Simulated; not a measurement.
# The complex V_S-Sb_Al in SrAl2S4 (Cccm) at charge +1

How does the lattice of SrAl2S4 (Cccm) respond to V_S-Sb_Al at charge +1, and which states lie at the filling edge? The model is a cell of 56 host atoms with 1 site emptied and Sb put on another atom's site.

Calculated with an electronic-structure code; plane-wave PAW DFT, PBEsol; relaxation and single points of a defect supercell at fixed charge in a uniform background.

**1. Set-up**

The cell holds 55 atoms: 8 Sr, 15 Al, 1 Sb and 31 S. Its edges and angles: a = 14.695 Å, b = 11.978 Å, c = 11.937 Å, α = 75.8°, β = 52.2°, γ = 52.0°. It derives from SrAl2S4 (space group Cccm). Nearest the centre at fractional (0.400, 0.519, 0.855): Sb14 at 1.12 Å, Al12 at 2.37 Å, S48 at 2.66 Å, S30 at 2.88 Å, S25 at 2.97 Å, Sr6 at 3.27 Å, S49 at 3.46 Å, S32 at 3.62 Å. The cell carries charge +1.

Known beforehand: the electronic dielectric constant, (5.15, 4.65, 4.64), and the static one, (9.32, 8.46, 7.92), computed on the host (DFPT, PBEsol).

The cell's shortest repeat is 11.8 Å.

The run is spin-polarised, with the moment locked to 1 μB.

**2. Geometry, PBEsol**

The atoms start from small random displacements. Forces are taken at one point at (¼, ¼, ¼). The cell holds 1 electron fewer than the neutral one, with a uniform background that keeps it neutral on the whole. The electron count is odd, so at least one spin is unpaired; this run locks the moment at 1 μB.

qp1_M1.relax/input.yaml reads:

```yaml
crystal:
  lattice:
    - [0.0, 10.36681651, 10.41477529]
    - [5.9170856, 0.0, 10.41477529]
    - [5.9170856, 10.36681651, 0.0]
  atoms:
    - { symbol: Sr, position: [0.375, 0.875, 0.125] }
    - { symbol: Sr, position: [0.375, 0.875, 0.625] }
    - { symbol: Sr, position: [0.875, 0.375, 0.125] }
    - { symbol: Sr, position: [0.875, 0.375, 0.625] }
    - { symbol: Sr, position: [0.125, 0.625, 0.375] }
    - { symbol: Sr, position: [0.125, 0.625, 0.875] }
    - { symbol: Sr, position: [0.625, 0.125, 0.375] }
    - { symbol: Sr, position: [0.625, 0.125, 0.875] }
    - { symbol: Al, position: [0.11860937, 0.88139063, 0.11981371] }
    - { symbol: Al, position: [0.11860937, 0.88139063, 0.61981371] }
    - { symbol: Al, position: [0.61860937, 0.38139063, 0.11981371] }
    - { symbol: Al, position: [0.61860937, 0.38139063, 0.61981371] }
    - { symbol: Al, position: [0.38139063, 0.61860937, 0.38018629] }
    - { symbol: Sb, position: [0.38139063, 0.61860937, 0.88018629] }
    - { symbol: Al, position: [0.88139063, 0.11860937, 0.38018629] }
    - { symbol: Al, position: [0.88139063, 0.11860937, 0.88018629] }
    - { symbol: Al, position: [0.36981371, 0.13018629, 0.36860937] }
    - { symbol: Al, position: [0.36981371, 0.13018629, 0.86860937] }
    - { symbol: Al, position: [0.86981371, 0.63018629, 0.36860937] }
    - { symbol: Al, position: [0.86981371, 0.63018629, 0.86860937] }
    - { symbol: Al, position: [0.13018629, 0.36981371, 0.13139063] }
    - { symbol: Al, position: [0.13018629, 0.36981371, 0.63139063] }
    - { symbol: Al, position: [0.63018629, 0.86981371, 0.13139063] }
    - { symbol: Al, position: [0.63018629, 0.86981371, 0.63139063] }
    - { symbol: S, position: [0.32363617, 0.67636383, 0.09106716] }
    - { symbol: S, position: [0.32363617, 0.67636383, 0.59106716] }
    - { symbol: S, position: [0.82363617, 0.17636383, 0.09106716] }
    - { symbol: S, position: [0.82363617, 0.17636383, 0.59106716] }
    - { symbol: S, position: [0.17636383, 0.82363617, 0.40893284] }
    - { symbol: S, position: [0.17636383, 0.82363617, 0.90893284] }
    - { symbol: S, position: [0.67636383, 0.32363617, 0.40893284] }
    - { symbol: S, position: [0.67636383, 0.32363617, 0.90893284] }
    - { symbol: S, position: [0.34106716, 0.15893284, 0.07363617] }
    - { symbol: S, position: [0.34106716, 0.15893284, 0.57363617] }
    - { symbol: S, position: [0.84106716, 0.65893284, 0.07363617] }
    - { symbol: S, position: [0.84106716, 0.65893284, 0.57363617] }
    - { symbol: S, position: [0.15893284, 0.34106716, 0.42636383] }
    - { symbol: S, position: [0.15893284, 0.34106716, 0.92636383] }
    - { symbol: S, position: [0.65893284, 0.84106716, 0.42636383] }
    - { symbol: S, position: [0.65893284, 0.84106716, 0.92636383] }
    - { symbol: S, position: [0.41743095, 0.91743095, 0.33256905] }
    - { symbol: S, position: [0.41743095, 0.91743095, 0.83256905] }
    - { symbol: S, position: [0.91743095, 0.41743095, 0.33256905] }
    - { symbol: S, position: [0.91743095, 0.41743095, 0.83256905] }
    - { symbol: S, position: [0.08256905, 0.08256905, 0.16743095] }
    - { symbol: S, position: [0.08256905, 0.08256905, 0.66743095] }
    - { symbol: S, position: [0.58256905, 0.58256905, 0.16743095] }
    - { symbol: S, position: [0.58256905, 0.58256905, 0.66743095] }
    - { symbol: S, position: [0.08256905, 0.58256905, 0.16743095] }
    - { symbol: S, position: [0.08256905, 0.58256905, 0.66743095] }
    - { symbol: S, position: [0.58256905, 0.08256905, 0.16743095] }
    - { symbol: S, position: [0.58256905, 0.08256905, 0.66743095] }
    - { symbol: S, position: [0.41743095, 0.41743095, 0.33256905] }
    - { symbol: S, position: [0.91743095, 0.91743095, 0.33256905] }
    - { symbol: S, position: [0.91743095, 0.91743095, 0.83256905] }
  host:
    repeats: [1, 1, 1]
    atoms:
      - { symbol: Sr, position: [0.375, 0.875, 0.125] }
      - { symbol: Sr, position: [0.375, 0.875, 0.625] }
      # ... 54 more atoms of the perfect host
total_charge: 1
basis:
  ecutwfc: 420
  xc_grid: 2
hamiltonian:
  xc: pbesol
kpoints:
  mp_grid: { grid: [1, 1, 1], shift: [0.25, 0.25, 0.25] }
magnetization:
  spin_polarized: true
  initial_magnetization: 1
  spin_locking: { lock_magnetization: hard }
scf:
  occupations: { method: fixed }
  max_iter: 80
output:
  forces: true
  charged_corrections:
    epsilon: [5.15, 4.65, 4.64]
    static_epsilon: [9.32, 8.46, 7.92]
    defect_position: [0.40014, 0.519295, 0.855177]
relax:
  f_tol: 0.03
  max_steps: 80
  random_displacement: { seed: 7953 }
checkpoint:
  write: "../qp1_M1.relax.run"
  compress: false
  write_wavefunctions: true
  write_every: 100000
```

Run with:

```bash
dft run input.yaml --threads 4 --pin off --max-ram 6594MiB --backend cpu --events-out ev --progress --plain --runs-dir out
```

Numbers of over 12 decimals in the logs are rounded to 6 here.

The log of the run:

```text
[... repeated set-up lines and file paths are left out, and long positions are rounded to six places ...]
Engine: dft, aarch64-unknown-linux-gnu
Pseudopotentials: kind: paw
Pseudopotential: Sr, paw, valence charge 10, recommended cutoff 420 eV (normal), Sr.paw
Pseudopotential: Al, paw, valence charge 3, recommended cutoff 420 eV (normal), Al.paw
Pseudopotential: Sb, paw, valence charge 15, recommended cutoff 420 eV (normal), Sb.paw
Pseudopotential: S, paw, valence charge 6, recommended cutoff 420 eV (normal), S.paw
Functional definition: PBEsol
  exchange = pbesol_x
  correlation = pbesol_c
Crystal: 55 atoms, lattice volume = 1277.713 Å³
Basis set: ecut = 420 eV, 24919 PW (Γ), exchange–correlation on 200×162×160 points (8 copies of the dense FFT grid, shifted against one another)
Bands: 218, of which v1, the nominal top of the filled ones, is band 163 counted from 1 (162 counted from 0)
Symmetry: 1 space group operations
k-points: 1
Non-local potential: Sr, projectors of the file, l = 0: 3, l = 1: 2, l = 2: 2
Non-local potential: Al, projectors of the file, l = 0: 2, l = 1: 2, l = 2: 1
Non-local potential: Sb, projectors of the file, l = 0: 2, l = 1: 2, l = 2: 2, l = 3: 2
Non-local potential: S, projectors of the file, l = 0: 2, l = 1: 2, l = 2: 2
PAW form: soft (Blöchl's): semilocal exchange-correlation on the pseudo side does not see the compensation charge
PAW frozen core: Sr, regenerated for the run's functional, and the local potential with it (the file was generated under x = pbe(κ = 0.804, μ = 0.219515), c = pbe(β = 0.066725))
PAW frozen core: Al, regenerated for the run's functional, and the local potential with it (the file was generated under x = pbe(κ = 0.804, μ = 0.219515), c = pbe(β = 0.066725))
PAW frozen core: Sb, regenerated for the run's functional, and the local potential with it (the file was generated under x = pbe(κ = 0.804, μ = 0.219515), c = pbe(β = 0.066725))
PAW frozen core: S, regenerated for the run's functional, and the local potential with it (the file was generated under x = pbe(κ = 0.804, μ = 0.219515), c = pbe(β = 0.066725))
PAW one-centre angular grid: Sr, 110 points (default); XC on 64 Gauss nodes
PAW one-centre angular grid: Al, 110 points (default); XC on 64 Gauss nodes
PAW one-centre angular grid: Sb, 590 points (default); XC on 64 Gauss nodes
PAW one-centre angular grid: S, 110 points (default); XC on 64 Gauss nodes
Initial density: superposition of atomic densities (chi_scale 0.1, normalization cell, long waves kept (reshape's long-wave potential 0.07 eV rms))
Starting moments: Σ|m| = 1 μB on 55 of 55 sites
Initial wavefunctions: pseudopotential atomic-orbital guess
Functional: x = pbesol(κ = 0.804, μ = 0.123457), c = pbesol(β = 0.046)
SCF iter   1: F=—  HF=-69738.615358 eV  |F-HF|=—  |Δ(HF+E_count)|=         —  Δρ=1.91e-2 (↑1.86e-2 ↓1.91e-2)  dr2=3.26e1  dr2_m=3.18e-2  M=1.000 μB ∫|m|=1.014 μB  β_m=0.30  ethr=3.10e-3  ⟨swp⟩=9.0  Hψ=1581  notcnv=0  defer=102
preconditioner: auto → Resta (q_TF=auto, 2.172 Å⁻¹)  ε∞=3.9  [insulator: Δε(μ)=0.746 eV  Ē_g=9.585 eV  n_scr=192 (ndim 8)  ℏωp=16.5 eV  f_vac=0.000  ε∞_Penn≈3.9]
spin=Collinear: Resta preconditioning applied to the charge; magnetization (m = ρ↑ − ρ↓) channel mixes plain (no charge-response kernel on spin).
SCF iter   2: F=—  HF=-69732.427998 eV  |F-HF|=—  |Δ(HF+E_count)|=    6.19e0  Δρ=1.36e-2 (↑1.32e-2 ↓1.36e-2)  dr2=1.65e1  dr2_m=2.01e-2  M=1.000 μB ∫|m|=1.020 μB  β_m=0.65  ethr=3.10e-3  ⟨swp⟩=5.5  Hψ=797  notcnv=0  defer=104
SCF iter   3: F=—  HF=-69726.311926 eV  |F-HF|=—  |Δ(HF+E_count)|=    6.12e0  Δρ=2.32e-3 (↑2.32e-3 ↓2.32e-3)  dr2=3.36e-1  dr2_m=7.01e-4  M=1.000 μB ∫|m|=1.064 μB  β_m=0.80  ethr=3.10e-3  ⟨swp⟩=4.5  Hψ=1173  notcnv=0  defer=107
SCF iter   4: F=—  HF=-69726.359958 eV  |F-HF|=—  |Δ(HF+E_count)|=   4.80e-2  Δρ=6.64e-4 (↑6.64e-4 ↓6.37e-4)  dr2=4.27e-2  dr2_m=6.76e-5  M=1.000 μB ∫|m|=1.076 μB  β_m=0.84  ethr=1.03e-4  ⟨swp⟩=4.0  Hψ=594  notcnv=0  defer=107
SCF iter   5: F=—  HF=-69726.375717 eV  |F-HF|=—  |Δ(HF+E_count)|=   1.58e-2  Δρ=2.30e-4 (↑2.30e-4 ↓2.08e-4)  dr2=6.40e-3  dr2_m=2.19e-5  M=1.000 μB ∫|m|=1.075 μB  β_m=0.92  ethr=1.31e-5  ⟨swp⟩=4.0  Hψ=663  notcnv=0  defer=107
SCF iter   6: F=—  HF=-69726.384023 eV  |F-HF|=—  |Δ(HF+E_count)|=   8.31e-3  Δρ=9.62e-5 (↑9.62e-5 ↓9.14e-5)  dr2=1.47e-3  dr2_m=2.39e-6  M=1.000 μB ∫|m|=1.075 μB  β_m=0.95  ethr=1.97e-6  ⟨swp⟩=3.0  Hψ=751  notcnv=0  defer=107
SCF iter   7: F=—  HF=-69726.385960 eV  |F-HF|=—  |Δ(HF+E_count)|=   1.94e-3  Δρ=3.56e-5 (↑3.56e-5 ↓3.45e-5)  dr2=1.52e-4  dr2_m=3.10e-7  M=1.000 μB ∫|m|=1.075 μB  β_m=0.97  ethr=4.52e-7  ⟨swp⟩=2.5  Hψ=598  notcnv=0  defer=107
SCF iter   8: F=—  HF=-69726.386214 eV  |F-HF|=—  |Δ(HF+E_count)|=   2.54e-4  Δρ=1.33e-5 (↑1.33e-5 ↓1.28e-5)  dr2=1.92e-5  dr2_m=4.04e-8  M=1.000 μB ∫|m|=1.075 μB  β_m=0.99  ethr=4.67e-8  ⟨swp⟩=2.5  Hψ=652  notcnv=0  defer=107
SCF iter   9: F=-69726.386241 eV  HF=-69726.386241 eV  |F-HF|=2.33e-7  |Δ(HF+E_count)|=   2.67e-5  Δρ=3.99e-6 (↑3.99e-6 ↓3.99e-6)  dr2=1.72e-6  dr2_m=2.52e-9  M=1.000 μB ∫|m|=1.075 μB  ethr=5.92e-9  ⟨swp⟩=4.0  Hψ=1229  notcnv=0
SCF 1 converged in 9 iterations: F = -69726.386241 eV  dr2 = 1.72e-6
  greatest PAW one-centre occupation: 0.998 electrons in one spin orbital (limit 2), on the Sb atom at site 13 (counted from 0), in its partial waves of l = 2
relax step   1: F+E_penalty+E_count = -69726.38624093 eV  Δ(F+E_penalty+E_count) = +0.000e0 eV  max|allowed force component| = 3.973e0 eV/Å  Δτ_max = 0.0000 Å  (9 SCF iters, dr2 threshold 2.25e-5 eV, accepted)
[... the SCF cycles and remarks between the steps are left out from here to the last step ...]
relax step   2: F+E_penalty+E_count = -69728.34377402 eV  Δ(F+E_penalty+E_count) = -1.958e0 eV  max|allowed force component| = 1.441e0 eV/Å  Δτ_max = 0.1947 Å  (5 SCF iters, dr2 threshold 1.00e-4 eV, accepted)
relax step   3: F+E_penalty+E_count = -69728.96588367 eV  Δ(F+E_penalty+E_count) = -6.221e-1 eV  max|allowed force component| = 2.602e-1 eV/Å  Δτ_max = 0.1947 Å  (6 SCF iters, dr2 threshold 1.00e-4 eV, accepted)
relax step   4: F+E_penalty+E_count = -69729.04617077 eV  Δ(F+E_penalty+E_count) = -8.029e-2 eV  max|allowed force component| = 2.004e-1 eV/Å  Δτ_max = 0.1688 Å  (6 SCF iters, dr2 threshold 4.23e-6 eV, accepted)
relax step   5: F+E_penalty+E_count = -69729.06737228 eV  Δ(F+E_penalty+E_count) = -2.120e-2 eV  max|allowed force component| = 1.099e-1 eV/Å  Δτ_max = 0.1033 Å  (7 SCF iters, dr2 threshold 2.51e-6 eV, accepted)
relax step   6: F+E_penalty+E_count = -69729.07276972 eV  Δ(F+E_penalty+E_count) = -5.397e-3 eV  max|allowed force component| = 7.646e-2 eV/Å  Δτ_max = 0.0257 Å  (6 SCF iters, dr2 threshold 3.63e-6 eV, accepted)
relax step   7: F+E_penalty+E_count = -69729.07364232 eV  Δ(F+E_penalty+E_count) = -8.726e-4 eV  max|allowed force component| = 5.107e-2 eV/Å  Δτ_max = 0.0173 Å  (6 SCF iters, dr2 threshold 1.76e-6 eV, accepted)
relax step   8: F+E_penalty+E_count = -69729.07389932 eV  Δ(F+E_penalty+E_count) = -2.570e-4 eV  max|allowed force component| = 2.548e-2 eV/Å  Δτ_max = 0.0126 Å  (5 SCF iters, dr2 threshold 1.16e-6 eV, accepted)
iter 1 solved again at ethr=2.92e-11 eV; its pass at ethr=3.10e-3 eV (dr2=9.49e-8 eV) is discarded
SCF iter   1: F=—  HF=-69729.073899 eV  |F-HF|=—  |Δ(HF+E_count)|=         —  Δρ=1.09e-6 (↑1.09e-6 ↓1.05e-6)  dr2=9.50e-8  dr2_m=1.15e-9  M=1.000 μB ∫|m|=1.068 μB  β_m=0.30  ethr=2.92e-11  ⟨swp⟩=1.0  Hψ=1004  notcnv=0  defer=106
iter 2 did not close the SCF: its close was put off for a magnetic moment that had not settled (scf_convergence_deferred on its scf_iter line)
SCF iter   2: F=-69729.073899 eV  HF=-69729.073899 eV  |F-HF|=3.47e-8  |Δ(HF+E_count)|=   1.51e-8  Δρ=7.84e-7 (↑7.84e-7 ↓7.71e-7)  dr2=4.86e-8  dr2_m=6.80e-10  M=1.000 μB ∫|m|=1.068 μB  β_m=0.65  ethr=2.92e-11  ⟨swp⟩=3.0  Hψ=1068  notcnv=0
SCF iter   3: F=-69729.073899 eV  HF=-69729.073899 eV  |F-HF|=6.40e-9  |Δ(HF+E_count)|=   3.98e-8  Δρ=2.41e-7 (↑2.41e-7 ↓2.37e-7)  dr2=7.11e-9  dr2_m=3.81e-11  M=1.000 μB ∫|m|=1.068 μB  ethr=1.50e-11  ⟨swp⟩=2.0  Hψ=1085  notcnv=0
SCF 9 converged in 3 iterations: F = -69729.073899 eV  dr2 = 7.11e-9
relax step   9: F+E_penalty+E_count = -69729.07389935 eV  Δ(F+E_penalty+E_count) = -3.338e-8 eV  max|allowed force component| = 2.548e-2 eV/Å  Δτ_max = 0.0000 Å  (3 SCF iters, accepted)
NSCF: frozen V_eff on 1 k-points
the band table was solved once a step of the walk had ended and its energy, with any forces and stress, was formed, with the checks that follow a solve (2407 applications of the Hamiltonian). They found nothing against the state; [...]
SCF converged after 3 iterations
Magnetization: 1.0000 μB (163.0000 up, 162.0000 down)
Absolute magnetization: 1.0703 μB (∫|ρ↑−ρ↓|, with the PAW one-centre terms)
Spin contamination: 0.0030 ħ² per cell (⟨S²⟩ above its minimum at these occupations)
Per-site moments (μB) at R_I (Å): [(0.00478888, 1.231995), (0.000291365, 1.269078), (0.00210207, 1.253916), [... 52 left out ...]
Free energy (F): -69729.073899 eV
Harris-Foulkes:  -69729.073899 eV  (|F-HF|=6.40e-9)
Internal energy: -69729.073899 eV  (E = F + TS)
E sigma→0 (E₀):  -69729.073899 eV
Fermi energy:    6.106945 (↑ 6.106945, ↓ 4.389072) eV
--- Per-component energies (eV) ---
  E_band       = -1212.092221
  E_kinetic    = 5845.501517
  E_local      = -12470.809883  (includes V_loc(G=0)·N_el)
  E_nonlocal   = 3026.969240
  E_hartree    = 3985.733283
  E_xc         = -5092.462496
  E_vxc        = -4548.767768  (∫ρ·V_xc dr)
  E_paw        = -50587.164685  (= ΣΔE_a)
  E_vpaw       = -1036.452763  (= ΣTr[D̂ρ^β])
  E_aug_tail   = -0.000000  (compensation charges beyond the density's cutoff)
  E_ewald      = -14440.455024
  E_core_change = 3.614150  (= ΣΔE_core)
  E_smearing   = -0.000000  (= −TS)
  E_closure    = 0.000000  (closes the sum)
  E_deformation_potential = 12.261675  (in the stress; not in F)
  Σ components = -69729.073899   (vs F -69729.073899, Δ=0.00e0)
--- Forces (eV/Å), atoms counted from 1 ---
  atom   1  Sr     0.00083888     0.00041225     0.00156424
  atom   2  Sr    -0.00065550     0.00188880    -0.00035022
  [... 3 atoms left out ...]
  atom   6  Sr    -0.00189683     0.00259428     0.00341649
  [... 1 atom left out ...]
  atom   8  Sr     0.00091357    -0.00262530    -0.00034716
  [... 3 atoms left out ...]
  atom  12  Al     0.00920846     0.00029662     0.00688871
  [... 1 atom left out ...]
  atom  14  Sb    -0.00605764    -0.00766936    -0.00291827
  [... 10 atoms left out ...]
  atom  25  S     -0.01841103    -0.02548308    -0.00256687
  atom  26  S     -0.00065573    -0.00468806    -0.00042843
  [... 3 atoms left out ...]
  atom  30  S     -0.00442558     0.01724427    -0.00009194
  [... 1 atom left out ...]
  atom  32  S      0.00372497     0.00796096    -0.00164993
  [... 15 atoms left out ...]
  atom  48  S     -0.00772214    -0.00242590    -0.00190785
  atom  49  S     -0.00026621     0.00243804    -0.00030727
  [... 6 atoms left out ...]
  max |Σ_I F_I| component: 2.90e-5 eV/Å
--- Charged-cell corrections in eV (Makov–Payne, q = +1.000 e, ε = [9.320, 8.460, 7.920]) ---
  F (periodic)     = -69729.073899  (uncorrected; the corrections below are reported, never added to it)
  E_corr1          = +0.223219  (monopole, q²α_M/2ε̄L, of the cell on which ε is isotropic)
  F Makov-Payne    = -69728.850680  (F + E_corr1; no measured alignment; for a localised charge, not one spread in a band: unchecked)
  no potential alignment in this run, which stands beside a crystal: run the host's input off dft write-host-input, and read the two finished runs by dft place-levels (neither reads a slab, a wire or a sheet, whose cell leaves a vacuum)
--- Band table (eV) ---
  k-point 0 ↑: bands = ["-29.1573", "-29.1293", "-29.0676", "-29.0127", [... 210 left out ...] "10.6518", "10.6621", "10.7237", "10.7979"]
  k-point 0 ↓: bands = ["-29.1556", "-29.1278", "-29.0674", "-29.0123", [... 210 left out ...] "10.6627", "10.6938", "10.7444", "10.8165"]
--- Relaxed structure (9 steps of the walk, 9 accepted, 0 SCFs on fresh bases) ---
  F+E_penalty+E_count = -69729.07389935 eV   max|allowed force component| = 2.548e-2 eV/Å
  atoms:
    - { symbol: Sr, position: [0.372193, 0.883312, 0.129525] }
    - { symbol: Sr, position: [0.375381, 0.874373, 0.627285] }
    [... 3 atoms left out ...]
    - { symbol: Sr, position: [0.107497, 0.635566, 0.880556] }
    [... 1 atom left out ...]
    - { symbol: Sr, position: [0.637941, 0.109040, 0.866792] }
    [... 3 atoms left out ...]
    - { symbol: Al, position: [0.629448, 0.380690, 0.602696] }
    [... 1 atom left out ...]
    - { symbol: Sb, position: [0.392039, 0.563837, 0.894110] }
    [... 10 atoms left out ...]
    - { symbol: S, position: [0.318462, 0.688038, 0.109916] }
    - { symbol: S, position: [0.324099, 0.672188, 0.594442] }
    [... 3 atoms left out ...]
    - { symbol: S, position: [0.184455, 0.806431, 0.911152] }
    [... 1 atom left out ...]
    - { symbol: S, position: [0.667571, 0.327718, 0.910653] }
    [... 15 atoms left out ...]
    - { symbol: S, position: [0.583397, 0.579926, 0.672924] }
    - { symbol: S, position: [0.091519, 0.579876, 0.160251] }
    [... 6 atoms left out ...]
```

It took 3 min on 4 threads of Arm Neoverse V2, shared host; peak memory 3.2 GiB.

The steps of the relaxation:

| step | energy less that of the first step (eV) | largest force component (eV/Å) |
| --- | --- | --- |
| 1 | 0.0000 | 3.9725 |
| 2 | -1.9575 | 1.4409 |
| 3 | -2.5796 | 0.2602 |
| 4 | -2.6599 | 0.2004 |
| 5 | -2.6811 | 0.1099 |
| 6 | -2.6865 | 0.0765 |
| 7 | -2.6874 | 0.0511 |
| 8 | -2.6877 | 0.0255 |
| 9 | -2.6877 | 0.0255 |

The atoms that moved most (Å, from the sites as typed, ahead of the random displacement, the mean shift of all atoms taken out):

| atom | dx | dy | dz | length |
| --- | --- | --- | --- | --- |
| Sb14 | -0.239 | 0.252 | -0.459 | 0.575 |
| S25 | 0.183 | 0.139 | 0.069 | 0.240 |
| Sr6 | 0.098 | -0.127 | -0.071 | 0.175 |
| S30 | -0.086 | 0.104 | -0.094 | 0.165 |
| Al12 | -0.103 | -0.068 | 0.106 | 0.163 |
| Sr8 | -0.140 | 0.046 | -0.031 | 0.151 |
| Sr1 | 0.079 | 0.015 | 0.058 | 0.099 |
| S32 | 0.037 | -0.076 | -0.048 | 0.097 |

The largest force component ends at 0.0255 eV/Å, within the tolerance of 0.03 eV/Å. The energy fell by 2.69 eV, counted from the randomly displaced start.

The atoms nearest to the centre after the run:

| atom | distance (Å) |
| --- | --- |
| Sb14 | 0.700 |
| Al12 | 2.511 |
| S48 | 2.640 |
| S30 | 2.723 |
| S25 | 3.212 |
| S49 | 3.370 |
| Sr6 | 3.428 |
| S32 | 3.532 |

(Continued in part 2 of 2.)

[Logs are printed without paths, hosts, clocks, repeated set-up lines and the standing remarks that a program may print on its own settings, such as how far it seeks lower states.]

[Hosts, paths, dates, database ids (printed as entryN), source tags and the programs' standing remarks are cut or masked in the printed files.]

[A defect's name tells the site on which it was built; relaxed atoms can leave that site.]

[For some hosts the program warned that the k-mesh of the response run may be too coarse for force constants and the static dielectric constant; such warnings are not shown here.]
